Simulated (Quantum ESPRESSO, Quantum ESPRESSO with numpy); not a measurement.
# CdS (Hawleyite): electron conductivity mass against V/V0, fitted and tested on a withheld row

System: CdS (Hawleyite), 1 Cd and 1 S in the cell, space group F-43m. Cell as run: a = 4.076, b = 4.076, c = 4.076 Å, angles 60.0, 60.0, 60.0°, 2 atoms. From the study “CdS (Hawleyite): band edges against volume”.

Method: DFT LDA, scalar-relativistic, plane waves, GBRV ultrasoft pseudopotentials (Quantum ESPRESSO 7.5). Settings shared by all rows: cutoff 40 Ry, 6×6×6 k-mesh. A parabola through the 5 volumes nearest rest with the conduction minimum at Γ gives dE_g/dlnV = -2.00 eV at V/V0 = 1, and the pressures give a bulk modulus of 69 GPa there, so the gap moves by 29 meV/GPa. Semilocal functionals usually give gaps that are too small, and light masses that are too light along with them. Spin–orbit coupling is left out, which can shift and split bands of the heavier elements.

Symmetry fixes shape and sites; hole masses are thermal values and scatter by a few per cent.

Results; the value marked ? is withheld:

```csv
V/V0,electron conductivity mass (m_e)
0.88,0.1200
0.91,0.1160
0.94,0.1110
0.96,?
0.98,0.1040
1,0.1010
1.02,0.0974
1.04,0.0940
1.06,0.0907
```

Fit the rows given and predict the electron conductivity mass at V/V0 = 0.96.

**Law.** The mass of a Γ valley follows the gap, which moves smoothly with u = ln(V/V0), so a parabola in u serves. In symbols, m* = c0 + c1 u + c2 u², with electron conductivity mass in m_e.

**Fit.** Least squares on 8 rows gives c0 = 0.100932, c1 = -0.169719 and c2 = -0.145954.

```csv
V/V0,computed,fit,computed − fit
0.88,0.1200,0.12024,-0.00024
0.91,0.1160,0.11564,0.00036
0.94,0.1110,0.11087,0.00013
0.98,0.1040,0.10430,-0.00030
1,0.1010,0.10093,0.00007
1.02,0.0974,0.09751,-0.00011
1.04,0.0940,0.09405,-0.00005
1.06,0.0907,0.09055,0.00015
```

At V0 the mass is 0.101 mₑ and changes by -1.7 % for each per cent of volume.

**Prediction.** At V/V0 = 0.96 the law predicts 0.10762 m_e. The computed value is 0.1070 m_e, 0.00062 below the prediction (0.6 % of it). The row lies between fitted rows, so this is an interpolation. The miss is 3 times the rms residual of the fit, 0.00021.

Wall times in the study that this comes from, which may hold more runs than are used here (Quantum ESPRESSO's pw.x, LDA, CdS, 2 atoms, cutoff 40 Ry), all on 4 MPI ranks of Arm Neoverse V2, shared host:

| run | k-mesh | dense mesh | runs | wall time |
| --- | --- | --- | --- | --- |
| SCF | 6×6×6 | – | 11 | 2.2 to 3 s each |
| cell relaxation | 6×6×6 | – | 1 | 9.8 s |
| states at fixed density | 14×14×14 | 14×14×14 | 8 | 9.2 to 9.3 s each |
| bands at fixed density | – | – | 18 | 4.8 to 11 s each |
| states at fixed density | 16×16×16 | 16×16×16 | 1 | 15 s |

Each time is that of one step. Some steps read the files of earlier runs, which need not all be listed here.

[Launcher and loader lines and one remark on files are left out of these logs.]

[Logs are printed without paths, hosts, clocks, repeated set-up lines and the standing remarks that a program may print on its own settings, such as how far it seeks lower states.]

[Hosts, paths, dates, database ids (printed as entryN), source tags and the programs' standing remarks are cut or masked in the printed files.]
